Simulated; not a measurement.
# Polarisability and absorbance of two-dimensional Te2W (model structure), part 2 of 2

Wanted: the polarisability per area and the absorbance of a Te2W (model structure) sheet. The cell was made here by substitution or stacking, whether or not such a phase is known.

DFT, PBE, plane-wave PAW, default files, scalar-relativistic, independent-particle optical response without local fields.

So far. Step 3 (Ground state and bands): There is a gap, 1.06 eV on the path, so no carriers' term is needed.

## 4. Spectrum

With the density converged, the vertical transitions are summed over the zone.

This step: DFT, PBE, plane-wave PAW, default files, scalar-relativistic, independent-particle optical response without local fields.

File input.yaml:

```yaml
crystal:
  lattice:
    - [3.5581771728, 5.7e-09, 0.0]
    - [5.3372657542, 3.0814718314, 0.0]
    - [0.0, 0.0, 18.63]
  atoms:
    - { symbol: W, position: [0.0, 0.6666666667, 0.5] }
    - { symbol: Te, position: [0.0, 0.0, 0.5973538059] }
    - { symbol: Te, position: [0.0, 0.0, 0.4026461941] }
kpoints:
  mp_grid: { grid: [15, 15, 1] }
scf:
  occupations: { method: fixed }
hamiltonian:
  xc: pbe
  pseudopotentials: { kind: paw }
output:
  optics:
    e_range: [0, 10]
    de: 0.05
    sigma: 0.1
    nscf_kmesh: { grid: [27, 27, 1] }
    bands: { spectra_wanted_up_to: 10 }
```

Started as:

```bash
> dft run input.yaml --threads 4 --pin off --max-ram 8192MiB --backend cpu --events-out ev --progress --plain --runs-dir out
```

Numbers of over 12 decimals in the logs are rounded to 6 here.

What it wrote:

```text
[...]
Crystal: 3 atoms, lattice volume = 204.267 Å³
Basis set: ecut = 420 eV, 3957 PW (Γ)
Bands: 28, of which v1, the nominal top of the filled ones, is band 23 counted from 1 (22 counted from 0)
Symmetry: 12 space group operations
[...]
k-points: 27 of 225 (time reversal used)
[...]
SCF iter   1: F=—  HF=-24344.926207 eV  |F-HF|=—  |Δ(HF+E_count)|=         —  Δρ=2.71e-3  dr2=7.02e-3  ethr=1.77e-3  ⟨swp⟩=6.1  Hψ=3001  notcnv=0  defer=76
[...]
SCF iter  10: F=-24344.933829 eV  HF=-24344.933829 eV  |F-HF|=7.28e-12  |Δ(HF+E_count)|=  5.09e-11  Δρ=3.65e-8  dr2=2.46e-12  ethr=1.00e-12  ⟨swp⟩=11.4  Hψ=3391  notcnv=0
SCF 1 converged in 10 iterations: F = -24344.933829 eV  dr2 = 2.46e-12
[...]
output.optics: what the bands over the 50 summed would add to eps1, eps2 and the energy-loss function is held between a lower and an upper bound (9 Lanczos steps). eps1, eps2 and their loss function (loss_summed_bands) are given on every row as the summed bands alone make them. Along an axis, on a row where the two bounds hold the loss function to about 1 % of the greater of itself and 0.5 % of |1/eps|, its cell (loss_completed) is given, with the completed eps1 and eps2 that it is formed of (a cell that is left empty reads nan in the table and null in the record). The two bounds hold it so along every axis on all 201 rows up to 10.000 eV. [rest of the remark cut]
SCF converged after 10 iterations
Free energy (F): -24344.933829 eV
[...]
Internal energy: -24344.933829 eV  (E = F + TS)
E sigma→0 (E₀):  -24344.933829 eV
Fermi energy:    1.756861 eV
[...]
--- Band table (eV; the first three rows and the last of 27) ---
  k-point 0: bands = [... 19 lower, -0.0599, 0.8446, 0.8446, 1.2459, 4.7883, 4.7883, 5.0534, 5.0534, ... 1 higher]
  k-point 1: bands = [... 19 lower, -0.0076, 0.7501, 0.8574, 1.2404, 4.5478, 4.6458, 4.8658, 4.9240, ... 1 higher]
  k-point 2: bands = [... 19 lower, 0.1430, 0.5060, 0.7965, 1.1957, 3.9957, 4.1550, 4.6037, 5.0553, ... 1 higher]
  k-point 26: bands = [... 19 lower, -1.4384, -1.4214, -0.1326, 1.7569, 2.8186, 3.8325, 4.5711, 5.9783, ... 1 higher]
```

Run time: 52 s. Hardware: 4 threads of Arm Neoverse V2, shared host; peak memory 1.6 GiB.

Read-outs, printed or worked out from the files:

```
static polarisability along x                         : 10.24 Å
onset (0.5 % absorbance, or the direct gap if higher) : 1.062 eV
strongest absorbance peak                             : 3.697 eV
peak absorbance                                       : 24.05 %
least direct gap on the mesh                          : 1.062 eV
bands summed                                          : 50
spectra valid up to                                   : 13.32 eV
program's estimate of the k-sum error in Im epsilon   : 0.77 %
electrons in the f-sum                                : 23.91
```

The absorbance of the free sheet, E ∥ x or y has structure finer than the step of the table below, so its rows give means over 0.5 eV, whole bins alone (the curve runs from 0 to 10 eV). Peaks (eV: height): 2.00: 16.6, 3.70: 24.0, 5.35: 23.6, 8.55: 17.9.

The absorbance of the free sheet, E ∥ x or y by photon energy; means over each step:

photon energy (eV), absorbance of the free sheet, E ∥ x or y (%) and a bar:
```
      0.5        0.0 
      1.0        1.5 ##
      1.5        3.9 #####
      2.0       13.6 ##################
      2.5       10.9 ###############
      3.0       16.1 #####################
      3.5       22.5 ##############################
      4.0       20.7 ############################
      4.5       15.5 #####################
      5.0       16.1 #####################
      5.5       18.8 #########################
      6.0        8.2 ###########
      6.5        8.9 ############
      7.0        9.7 #############
      7.5        8.8 ############
      8.0       13.3 ##################
      8.5       16.3 ######################
      9.0       15.6 #####################
      9.5       12.8 #################
```

The Im polarisability per area, E ∥ x or y has structure finer than the step of the table below, so its rows give means over 0.25 eV, whole bins alone (the curve runs from 0 to 10 eV). Peaks (eV: height): 2.000: 15.8, 3.150: 14.5, 5.350: 9.30, 8.550: 4.05.

Table of Im polarisability per area, E ∥ x or y by photon energy; means over each step:

```tsv
photon energy (eV)	Im polarisability per area, E ∥ x or y (Å)
0.50	0
0.75	0.00481
1.00	1.72
1.25	4.84
1.50	4.06
1.75	6.32
2.00	14.6
2.25	11.5
2.50	8.26
2.75	5.20
3.00	10.8
3.25	13.9
3.50	13.1
3.75	12.8
4.00	10.9
4.25	7.73
4.50	6.13
4.75	6.36
5.00	5.63
5.25	7.87
5.50	7.12
5.75	3.79
6.00	2.17
6.25	1.94
6.50	2.36
6.75	2.80
7.00	2.41
7.25	2.03
7.50	2.02
7.75	2.32
8.00	2.94
8.25	3.61
8.50	3.75
8.75	3.35
9.00	3.40
9.25	2.88
9.50	2.39
9.75	2.17
```

Table of Re polarisability per area, E ∥ x or y by photon energy:

```tsv
photon energy (eV)	Re polarisability per area, E ∥ x or y (Å)
0.00	10.2
0.25	10.4
0.50	10.8
0.75	11.7
1.00	14.8
1.25	12.2
1.50	12.1
1.75	16.5
2.00	10.9
2.25	4.88
2.50	2.13
2.75	7.55
3.00	11.9
3.25	4.85
3.50	2.74
3.75	-1.02
4.00	-2.69
4.25	-3.08
4.50	-2.35
4.75	-1.46
5.00	-1.24
5.25	0.129
5.50	-4.75
5.75	-4.68
6.00	-3.78
6.25	-1.95
6.50	-1.09
6.75	-1.24
7.00	-1.50
7.25	-1.07
7.50	-0.703
7.75	0.101
8.00	-0.219
8.25	-0.599
8.50	-0.636
8.75	-1.64
9.00	-1.65
9.25	-2.33
9.50	-2.15
9.75	-2.43
10.00	-2.21
```

## 5. Static response with local fields

Perturbation theory gives the static response with local fields and the functional's kernel, and it needs no empty bands.

This step: DFT, PBE, plane-wave PAW, default files, scalar-relativistic, static field response by perturbation theory with local fields.

input.yaml, the sections that differ from step 4:

```yaml
crystal:
  lattice:
    - [3.5581771728, 5.7e-09, 0.0]
    - [5.3372657542, 3.0814718314, 0.0]
    - [0.0, 0.0, 18.63]
  atoms:
    - { symbol: W, position: [0.0, 0.6666666667, 0.5] }
    - { symbol: Te, position: [0.0, 0.0, 0.5973538059] }
    - { symbol: Te, position: [0.0, 0.0, 0.4026461941] }
  periodic: [true, true, false]
dielectric: {}
# kpoints, scf, hamiltonian: as in step 4
# output: removed
```

What it wrote:

```text
[...]
Warning: crystal.symmetry: narrowed to the stabiliser of the run's FFT grids — unitary ops 12 → 6. A dielectric: run reduces its k-points by its symmetry operations and, unless it solves one direction alone, fills in the field directions that it does not solve by them, which is exact only for operations that map its FFT grids onto themselves: under any other, a row that it fills in would bear another direction's share of the grids' error, or an atom's Born charges a like atom's. Excluded: 6 operations. The run can therefore solve more perturbations, solve them on more k-points, or both, and cost more. [rest of the remark cut]
[...]
Crystal: 3 atoms, lattice volume = 340.498 Å³
Basis set: ecut = 420 eV, 6565 PW (Γ), exchange–correlation on 48×144×432 points (8 copies of the dense FFT grid, shifted against one another)
Bands: 28, of which v1, the nominal top of the filled ones, is band 23 counted from 1 (22 counted from 0)
Symmetry: 12 space group operations
k-points: 64 of 225 (irreducible under 2 space group operations, time reversal used)
[...]
SCF iter   1: F=—  HF=-24344.925560 eV  |F-HF|=—  |Δ(HF+E_count)|=         —  Δρ=2.09e-3  dr2=7.14e-3  ethr=1.77e-3  ⟨swp⟩=7.6  Hψ=8920  notcnv=0  defer=187
[...]
SCF iter  10: F=-24344.933743 eV  HF=-24344.933743 eV  |F-HF|=1.09e-11  |Δ(HF+E_count)|=  4.44e-10  Δρ=6.07e-8  dr2=1.77e-11  ethr=1.00e-12  ⟨swp⟩=17.4  Hψ=13498  notcnv=0
SCF 1 converged in 10 iterations: F = -24344.933743 eV  dr2 = 1.77e-11
[...]
DFPT response loops at Γ: preconditioner auto → none (the input reference at scf.mixing.eps_inf says where Resta's filter doesn't serve); β = 0.50; Broyden in place of MSR1
── the response to a field inside a basis, on 20×16×1 k-points: an SCF that follows is theirs, and a resumed run solves both again ──
Bands: 24, of which v1, the nominal top of the filled ones, is band 23 counted from 1 (22 counted from 0)
k-points: 160
[...]
Eigensolver: Dense (160 Hₖ)
SCF iter   1: F=—  HF=-24344.921158 eV  |F-HF|=—  |Δ(HF+E_count)|=         —  Δρ=5.98e-5  dr2=2.87e-6  ethr=1.00e-1
[...]
SCF iter   3: F=-24344.921164 eV  HF=-24344.921164 eV  |F-HF|=1.12e-8  |Δ(HF+E_count)|=   1.59e-6  Δρ=4.71e-6  dr2=7.49e-8  ethr=1.60e-9
SCF 1 converged in 3 iterations: F = -24344.921164 eV  dr2 = 7.49e-8
[...]
SCF converged after 10 iterations
Free energy (F): -24344.933743 eV
[...]
Internal energy: -24344.933743 eV  (E = F + TS)
E sigma→0 (E₀):  -24344.933743 eV
Fermi energy:    -4.680063 eV
[...]
--- Band table (eV; the first three rows and the last of 64) ---
  k-point 0: bands = [... 19 lower, -6.4969, -5.5923, -5.5923, -5.1910, -1.6487 (-1.6487°), -1.6487 (-1.6487°), -1.3835, -1.3835, ... 1 higher]
  k-point 1: bands = [... 19 lower, -6.4445, -5.6868, -5.5795, -5.1966, -1.8891 (-1.8891°), -1.7909 (-1.7909°), -1.5711 (-1.5711°), -1.5129, ... 1 higher]
  k-point 2: bands = [... 19 lower, -6.2940, -5.9310, -5.6405, -5.2412, -2.4412, -2.2819, -1.8332, -1.3817, ... 1 higher]
  k-point 63: bands = [... 19 lower, -7.6643, -7.2657, -6.1915, -5.1351, -3.1504, -2.7896, -2.3466, -0.8234, ... 1 higher]
  ° read free of the cell's end (the report's vacuum.weakly_bound_levels)
--- Dielectric response (ions clamped): 3 representative field directions + reference, inside a basis on a mesh of 320 k-points (Σ response iterations 15) ---
  ε∞ (high-frequency dielectric tensor):
        4.973723    -0.000000     0.000000
       -0.000000     4.973723     0.000000
        0.000000     0.000000     1.202662
  α∞ (the layer's polarisability for a field applied outside it; Å, Gaussian; ε∞ is over the cell's 31.055 Å):
        9.820115    -0.000000     0.000000
       -0.000000     9.820115     0.000000
        0.000000     0.000000     0.500832
  Born effective charges Z* (e; rows j = field, columns β = displacement):
    site 0:
        -2.53215    0.00000    0.00000
         0.00000   -2.53215    0.00000
         0.00000    0.00000   -0.13503
    site 1:
         1.26608   -0.00000    0.00000
        -0.00000    1.26608    0.00000
         0.00000    0.00000    0.06751
    site 2:
         1.26608   -0.00000   -0.00000
        -0.00000    1.26608   -0.00000
        -0.00000   -0.00000    0.06751
  Z* charge neutrality: 7.692e-4 e pre-enforcement
  solved inside a basis spanned on kpoints, on 20×16×1 k-points transformed towards the longest dipole: ε∞ is read to err by 1.7e-2, Z* by 1.7e-2 e (field_mesh: kpoints solves on kpoints); Z* is corrected for what the basis lacks
```

Run time: 2.7 min. Hardware: 4 threads; peak memory 3 GiB.

This step gave:

```
static polarisability along x : 9.820 Å
```

Polarisability per area with local fields (Å):

```
9.82 0.00 0.00
0.00 9.82 0.00
0.00 0.00 0.50
```

Diagonal elements. Born, by row:

```tsv
atom	Z*xx (e)	Z*yy (e)	Z*zz (e)
W1	-2.532	-2.532	-0.135
Te2	1.266	1.266	0.068
Te3	1.266	1.266	0.068
```

The principal values of the polarisability per area with local fields are 0.50, 9.82 and 9.82 Å.

## 6. What came out

```
gap on the path                                                   : 1.06 eV
least direct gap on the path                                      : 1.06 eV
static polarisability along x                                     : 10.2 Å
onset (0.5 % absorbance, or the direct gap if higher)             : 1.06 eV
strongest absorbance peak                                         : 3.70 eV
peak absorbance                                                   : 24.0 %
static polarisability along x (static response with local fields) : 9.82 Å
```

At this level (PBE, independent particles) the Te2W sheet has a static in-plane polarisability of 10.24 Å (9.82 Å with local fields) and absorbs 13.7 % of green light at normal incidence. The gap on the path is direct, 1.06 eV. Lines 0.1 eV wide carry a tail of absorption under the direct gap, past the threshold already at 0.98 eV. In the base run the highest peak of the absorbance is 24.0 % of normally incident light, at 3.70 eV (E ∥ x, up to 10 eV). With local fields and the functional's kernel the static response is 9.82 against 10.2 for independent particles (-4 %). In the base spectrum excitons and phonon-assisted transitions are missing, and so are local fields; PBE gaps are as a rule too small, which pulls the onset down and the polarisability up. In the base run ε includes the program's bounded estimate of what the bands above those summed add. Spin-orbit coupling is left out although heavy atoms are present. In the base run the cell is 18.6 Å high, and the in-plane polarisability is (ε − 1) times that height over 4π; a run in another cell uses its own height. Besides steps told in other documents, this task had 1 step that the program refused or didn't finish; those not told in a step above aren't shown.

[Logs are printed without paths, hosts, clocks, repeated set-up lines and the standing remarks that a program may print on its own settings, such as how far it seeks lower states.]

[Hosts, paths, dates, database ids (printed as entryN), source tags and the programs' standing remarks are cut or masked in the printed files.]
